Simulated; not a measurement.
# RbBr (Pm-3m): converging a phonon calculation, part 3 of 4

How do the frequencies of RbBr (Pm-3m) move with q mesh, k mesh and cutoff?

DFT LDA, scalar-relativistic, plane waves, PAW; PAW set soft_1.

So far. Step 10 (Another k mesh, k-mesh 6×6×6, q mesh 2×2×2): The highest optical mode at the zone centre (no LO-TO term) is 88.6 cm⁻¹, -0.0 cm⁻¹ against the base run. Step 11 (Another k mesh, q mesh 2×2×2): The highest optical mode at the zone centre (no LO-TO term) is 88.6 cm⁻¹, +0.0 cm⁻¹ against the base run. The relaxed cell has a = 3.968 Å (conventional setting).

**12. Another k mesh, k-mesh 12×12×12, q mesh 2×2×2**

The k mesh is changed to 12×12×12 on a small fixed q mesh, to find the coarsest that serves.

input.yaml reads:

```yaml
crystal:
  lattice:
    - [3.9678063062, 0.0, 0.0]
    - [0.0, 3.9678063062, 0.0]
    - [0.0, 0.0, 3.9678063062]
  atoms:
    - { symbol: Rb, position: [0.0, 0.0, 0.0] }
    - { symbol: Br, position: [0.5, 0.5, 0.5] }
kpoints:
  mp_grid: { grid: [12, 12, 12] }
hamiltonian:
  xc: lda
  pseudopotentials: { kind: paw, paw: { folder: soft_1 }, xc_functional: pbe }
scf:
  occupations: { method: fixed }
output:
  eigenvalues: true
phonons:
  method: dfpt
  dielectric: true
  rigid_motions: translations
  qmesh: [2, 2, 2]
  temperatures: { t_max: 1000, t_step: 50 }
  qpath:
    path:
      - [[0.0, 0.0, 0.0], [0.0, 0.5, 0.0], [0.5, 0.5, 0.0], [0.0, 0.0, 0.0], [0.5, 0.5, 0.5], [0.0, 0.5, 0.0]]
      - [[0.5, 0.5, 0.5], [0.5, 0.5, 0.0]]
    npoints: 10
```

The run is started by

```
$ dft run input.yaml --threads 4 --pin off --max-ram 10240MiB --backend cpu --events-out ev --progress --plain --runs-dir out
```

Numbers of over 12 decimals in the logs are rounded to 6 here.

The program printed:

```text
[...]
Crystal: 2 atoms, lattice volume = 62.467 Å³
Basis set: ecut = 420 eV, 1213 PW (Γ), exchange–correlation on 54×54×54 points (8 copies of the dense FFT grid, shifted against one another)
Bands: 12, of which v1, the nominal top of the filled ones, is band 8 counted from 1 (7 counted from 0)
Symmetry: 48 space group operations
k-points: 196 of 1728 (irreducible under 8 space group operations, time reversal used)
[...]
optical modes at Γ + LO–TO along q̂ = [0.0000, 1.0000, 0.0000]:
      ω (cm⁻¹)  modes    IR ((D/Å)²/amu)
         88.58      2             1.6871
        130.16      1             0.8436
  optical modes at Γ + LO–TO along q̂ = [0.0000, 0.0000, 1.0000]:
      ω (cm⁻¹)  modes    IR ((D/Å)²/amu)
         88.58      2             1.6871
        130.16      1             0.8436
--- Phonons (arbitrary-q DFPT): 4 irreducible q on the 2×2×2 mesh ---
[...]
interpolated dispersion: 63 rows × 6 modes
[...]
[key lines of the parts left out:]
SCF converged after 8 iterations
Free energy (F): -5868.152743 eV
Fermi energy:    3.515072 eV
```

The job ended after 55 s (4 threads of Arm Neoverse V1, shared host; peak memory 0.95 GiB; 3.6 min of CPU time).

The highest optical mode at the zone centre (no LO-TO term) is 88.6 cm⁻¹, +0.0 cm⁻¹ against the base run.

**13. Comparing the runs**

Times are for 4 threads of Arm Neoverse V1, shared host. The series side by side:

| no. | k-mesh | lowest mode on the q mesh (acoustic modes at Γ apart) (cm⁻¹) | highest frequency on the path or at a solved wavevector (cm⁻¹) | time | memory (GiB) |
| --- | --- | --- | --- | --- | --- |
| 1 | 6×6×6 | 53.62 | 130 | 15 s | 0.49 |
| 2 | 8×8×8 | 53.63 | 130.1 | 25 s | 0.58 |
| 3 | 12×12×12 | 53.63 | 130.2 | 55 s | 0.95 |

The runs together. The phonon density of states by wavenumber; read off at these points; values in 1/cm⁻¹/cell:

| wavenumber (cm⁻¹) | 6×6×6 | 8×8×8 | 12×12×12 |
| --- | --- | --- | --- |
| 5.0 | 1.5e-4 | 1.5e-4 | 1.5e-4 |
| 10.0 | 9.0e-4 | 9.0e-4 | 9.0e-4 |
| 15.0 | 0.00225 | 0.00225 | 0.00225 |
| 20.0 | 0.00449 | 0.00450 | 0.00450 |
| 25.0 | 0.00734 | 0.00734 | 0.00734 |
| 30.0 | 0.0114 | 0.0114 | 0.0114 |
| 35.0 | 0.0168 | 0.0168 | 0.0168 |
| 40.0 | 0.0240 | 0.0240 | 0.0240 |
| 45.0 | 0.0340 | 0.0339 | 0.0339 |
| 50.0 | 0.0495 | 0.0494 | 0.0494 |
| 55.0 | 0.0917 | 0.0917 | 0.0918 |
| 60.0 | 0.0840 | 0.0836 | 0.0835 |
| 65.0 | 0.114 | 0.114 | 0.114 |
| 70.0 | 0.120 | 0.120 | 0.120 |
| 72.5 | 0.136 | 0.136 | 0.136 |
| 75.0 | 0.107 | 0.107 | 0.107 |
| 80.0 | 0.0837 | 0.0837 | 0.0837 |
| 85.0 | 0.0683 | 0.0685 | 0.0685 |
| 90.0 | 0.0616 | 0.0618 | 0.0618 |
| 95.0 | 0.0971 | 0.0968 | 0.0968 |
| 100.0 | 0.113 | 0.113 | 0.113 |
| 102.5 | 0.148 | 0.149 | 0.149 |
| 105.0 | 0.0403 | 0.0405 | 0.0405 |
| 110.0 | 0.0190 | 0.0190 | 0.0190 |
| 115.0 | 0.0136 | 0.0136 | 0.0136 |
| 120.0 | 0.0101 | 0.0101 | 0.0101 |
| 125.0 | 0.00657 | 0.00661 | 0.00662 |
| 130.0 | 2.6e-4 | 3.3e-4 | 3.4e-4 |

The runs together, line C_V. The C_V, 6×6×6 = 8×8×8 = 12×12×12 by temperature:

| temperature (K) | C_V, 6×6×6 = 8×8×8 = 12×12×12 (J/mol-atom/K) |
| --- | --- |
| 0 | 0 |
| 50 | 16.9 |
| 100 | 22.5 |
| 150 | 23.8 |
| 200 | 24.3 |
| 250 | 24.5 |
| 300 | 24.6 |
| 350 | 24.7 |
| 400 | 24.8 |
| 450 | 24.8 |
| 500 | 24.8 |
| 550 | 24.9 |
| 600 | 24.9 |
| 650 | 24.9 |
| 700 | 24.9 |
| 750 | 24.9 |
| 800 | 24.9 |
| 850 | 24.9 |
| 900 | 24.9 |
| 950 | 24.9 |
| 1000 | 24.9 |

**14. Another cutoff, cutoff 170 eV, q mesh 2×2×2**

The cutoff is set to 170 eV on a small fixed q mesh.

input.yaml, as its differences from that of step 12:

```diff
@@ -9,3 +9,3 @@
 kpoints:
-  mp_grid: { grid: [12, 12, 12] }
+  mp_grid: { grid: [8, 8, 8] }
 hamiltonian:
@@ -19,4 +19,2 @@
   method: dfpt
-  dielectric: true
-  rigid_motions: translations
   qmesh: [2, 2, 2]
@@ -28 +26,3 @@
     npoints: 10
+basis:
+  ecutwfc: 170
```

The program printed:

```text
Warning: basis.ecutwfc = 170 eV is below the records' recommended 420 eV, and the density's cutoff is lower with it unless basis.ecutrho_ratio is high enough to keep the records' density cutoff: compare with a run at a higher cutoff
[...]
Crystal: 2 atoms, lattice volume = 62.467 Å³
Basis set: ecut = 170 eV, 305 PW (Γ), exchange–correlation on 36×36×36 points (8 copies of the dense FFT grid, shifted against one another)
Bands: 12, of which v1, the nominal top of the filled ones, is band 8 counted from 1 (7 counted from 0)
Symmetry: 48 space group operations
k-points: 35 of 512
[...]
SCF iter   1: F=—  HF=-5866.680226 eV  |F-HF|=—  |Δ(HF+E_count)|=         —  Δρ=3.53e-2  dr2=1.40e0  ethr=3.10e-3  ⟨swp⟩=5.3  Hψ=2171  notcnv=0  defer=36
[...]
SCF iter   8: F=-5866.101989 eV  HF=-5866.101989 eV  |F-HF|=1.82e-12  |Δ(HF+E_count)|=  1.89e-10  Δρ=7.21e-8  dr2=4.30e-12  ethr=1.00e-12  ⟨swp⟩=7.3  Hψ=2252  notcnv=0
SCF 1 converged in 8 iterations: F = -5866.101989 eV  dr2 = 4.30e-12
[...]
k-points: 75 of 512 (irreducible under 8 space group operations, time reversal used)
[...]
SCF iter   3: F=-5866.101989 eV  HF=-5866.101989 eV  |F-HF|=6.64e-11  |Δ(HF+E_count)|=  1.16e-10  Δρ=3.02e-7  dr2=9.60e-11  ethr=1.00e-12  ⟨swp⟩=4.1  Hψ=3884  notcnv=0
SCF 2 converged in 3 iterations: F = -5866.101989 eV  dr2 = 9.60e-11
[...]
SCF converged after 8 iterations
Free energy (F): -5866.101989 eV
[...]
Internal energy: -5866.101989 eV  (E = F + TS)
E sigma→0 (E₀):  -5866.101989 eV
Fermi energy:    3.460103 eV
[...]
--- Band table (eV; the first three rows and the last of 35) ---
  k-point 0: bands = [... 4 lower, -5.3611, 3.3235, 3.3235, 3.3235, 7.8224, 8.6910, 8.6910, 13.7165]
  k-point 1: bands = [... 4 lower, -5.3590, 2.9215, 3.2894, 3.2894, 8.2347, 8.8190, 9.1304, 13.6037]
  k-point 2: bands = [... 4 lower, -5.3287, 2.1769, 3.2386, 3.2386, 9.1981, 9.2222, 10.2167, 13.4772]
  k-point 34: bands = [... 4 lower, -5.6939, 1.7801, 1.7801, 1.7801, 11.9600, 11.9600, 11.9600, 13.3248]
[...]
ASR residual: 1.387e-4 → 0.000e0 eV/Å²; symmetrization residual: 2.223e-6 eV/Å²
  ASR residual per site (eV/Å²): 1.39e-4 4.61e-5
  Γ frequencies (cm⁻¹): 0.00 0.00 0.00 94.59 94.59 94.59
  Unit cell's response to a homogeneous field, on a k mesh of 8×8×8: 1 representative field direction (Σ response iterations 7)
  ε∞ (high-frequency dielectric tensor):
        3.100922     0.000000     0.000000
        0.000000     3.100922     0.000000
        0.000000     0.000000     3.100922
  ε⁰ (static dielectric tensor): not given — the deck does not say what the cell's rigid motions are, and on a molecule in a box or a wire the rigid rotations would enter the sum over the modes at Γ. For a crystal or a slab, whose only rigid motions are the translations, set phonons.rigid_motions: translations.
  Born effective charges Z* (e; rows j = field, columns β = displacement):
    site 0:
         1.23569    0.00000   -0.00000
        -0.00000    1.23569    0.00000
        -0.00000    0.00000    1.23569
    site 1:
        -1.23569    0.00000    0.00000
         0.00000   -1.23569    0.00000
         0.00000    0.00000   -1.23569
  Z* charge neutrality: 4.131e-6 e pre-enforcement
[...]
optical modes at Γ without the LO–TO term, one row a degenerate level:
      ω (cm⁻¹)  modes    IR ((D/Å)²/amu)
         94.59      3             2.5591
  optical modes at Γ + LO–TO along q̂ = [1.0000, 0.0000, 0.0000]:
      ω (cm⁻¹)  modes    IR ((D/Å)²/amu)
         94.59      2             1.7061
        135.43      1             0.8530
  optical modes at Γ + LO–TO along q̂ = [0.0000, 1.0000, 0.0000]:
      ω (cm⁻¹)  modes    IR ((D/Å)²/amu)
         94.59      2             1.7061
        135.43      1             0.8530
  optical modes at Γ + LO–TO along q̂ = [0.0000, 0.0000, 1.0000]:
      ω (cm⁻¹)  modes    IR ((D/Å)²/amu)
         94.59      2             1.7061
        135.43      1             0.8530
--- Phonons (arbitrary-q DFPT): 4 irreducible q on the 2×2×2 mesh ---
[...]
interpolated dispersion: 63 rows × 6 modes
[...]
```

Wall time 7.2 s (4 threads); peak memory 0.42 GiB; 25 s of CPU time.

The run finished; it serves as a test, and its numbers are not taken as the result.

**15. Another cutoff, cutoff 230 eV, q mesh 2×2×2**

The cutoff is set to 230 eV on a small fixed q mesh.

input.yaml, as its differences from that of step 14:

```diff
@@ -27,2 +27,2 @@
 basis:
-  ecutwfc: 170
+  ecutwfc: 230
```

The program printed:

```text
[...]
Crystal: 2 atoms, lattice volume = 62.467 Å³
Basis set: ecut = 230 eV, 485 PW (Γ), exchange–correlation on 40×40×40 points (8 copies of the dense FFT grid, shifted against one another)
Bands: 12, of which v1, the nominal top of the filled ones, is band 8 counted from 1 (7 counted from 0)
Symmetry: 48 space group operations
k-points: 35 of 512
[...]
SCF iter   1: F=—  HF=-5868.355062 eV  |F-HF|=—  |Δ(HF+E_count)|=         —  Δρ=3.32e-2  dr2=1.35e0  ethr=3.10e-3  ⟨swp⟩=5.3  Hψ=2200  notcnv=0  defer=40
[...]
SCF iter   8: F=-5867.784114 eV  HF=-5867.784114 eV  |F-HF|=1.82e-12  |Δ(HF+E_count)|=  6.71e-10  Δρ=4.89e-8  dr2=2.61e-12  ethr=1.00e-12  ⟨swp⟩=6.5  Hψ=2767  notcnv=0
SCF 1 converged in 8 iterations: F = -5867.784114 eV  dr2 = 2.61e-12
[...]
k-points: 75 of 512 (irreducible under 8 space group operations, time reversal used)
[...]
SCF iter   3: F=-5867.784114 eV  HF=-5867.784114 eV  |F-HF|=1.82e-11  |Δ(HF+E_count)|=  3.82e-11  Δρ=1.50e-7  dr2=2.42e-11  ethr=1.00e-12  ⟨swp⟩=4.3  Hψ=3872  notcnv=0
SCF 2 converged in 3 iterations: F = -5867.784114 eV  dr2 = 2.42e-11
[...]
SCF converged after 8 iterations
Free energy (F): -5867.784114 eV
[...]
Internal energy: -5867.784114 eV  (E = F + TS)
E sigma→0 (E₀):  -5867.784114 eV
Fermi energy:    3.501537 eV
[...]
--- Band table (eV; the first three rows and the last of 35) ---
  k-point 0: bands = [... 4 lower, -5.3339, 3.3475, 3.3475, 3.3475, 7.6682, 8.6698, 8.6698, 13.6641]
  k-point 1: bands = [... 4 lower, -5.3222, 2.9491, 3.3273, 3.3273, 8.1266, 8.7998, 9.1049, 13.5649]
  k-point 2: bands = [... 4 lower, -5.2947, 2.1962, 3.2751, 3.2751, 9.1037, 9.1784, 10.1936, 13.4391]
  k-point 34: bands = [... 4 lower, -5.6604, 1.8046, 1.8046, 1.8046, 11.9161, 11.9161, 11.9161, 13.3062]
[...]
ASR residual: 5.210e-5 → 0.000e0 eV/Å²; symmetrization residual: 1.164e-5 eV/Å²
  ASR residual per site (eV/Å²): 5.21e-5 9.59e-6
  Γ frequencies (cm⁻¹): 0.00 0.00 0.00 87.45 87.45 87.45
[...]
ε∞ (high-frequency dielectric tensor):
        3.151321     0.000000     0.000000
        0.000000     3.151321     0.000000
        0.000000     0.000000     3.151321
[...]
Born effective charges Z* (e; rows j = field, columns β = displacement):
    site 0:
         1.22838    0.00000   -0.00000
        -0.00000    1.22838    0.00000
        -0.00000    0.00000    1.22838
    site 1:
        -1.22838   -0.00000    0.00000
         0.00000   -1.22838    0.00000
         0.00000    0.00000   -1.22838
  Z* charge neutrality: 1.602e-5 e pre-enforcement
[...]
optical modes at Γ without the LO–TO term, one row a degenerate level:
      ω (cm⁻¹)  modes    IR ((D/Å)²/amu)
         87.45      3             2.5290
  optical modes at Γ + LO–TO along q̂ = [1.0000, 0.0000, 0.0000]:
      ω (cm⁻¹)  modes    IR ((D/Å)²/amu)
         87.45      2             1.6860
        129.54      1             0.8430
  optical modes at Γ + LO–TO along q̂ = [0.0000, 1.0000, 0.0000]:
      ω (cm⁻¹)  modes    IR ((D/Å)²/amu)
         87.45      2             1.6860
        129.54      1             0.8430
  optical modes at Γ + LO–TO along q̂ = [0.0000, 0.0000, 1.0000]:
      ω (cm⁻¹)  modes    IR ((D/Å)²/amu)
         87.45      2             1.6860
        129.54      1             0.8430
--- Phonons (arbitrary-q DFPT): 4 irreducible q on the 2×2×2 mesh ---
[...]
interpolated dispersion: 63 rows × 6 modes
[...]
```

Wall time 8.6 s (4 threads); peak memory 0.44 GiB.

The run finished; it serves as a test, and its numbers are not taken as the result.

(Continued in part 4 of 4.)

[Logs are printed without paths, hosts, clocks, repeated set-up lines and the standing remarks that a program may print on its own settings, such as how far it seeks lower states.]

[Hosts, paths, dates, database ids (printed as entryN), source tags and the programs' standing remarks are cut or masked in the printed files.]
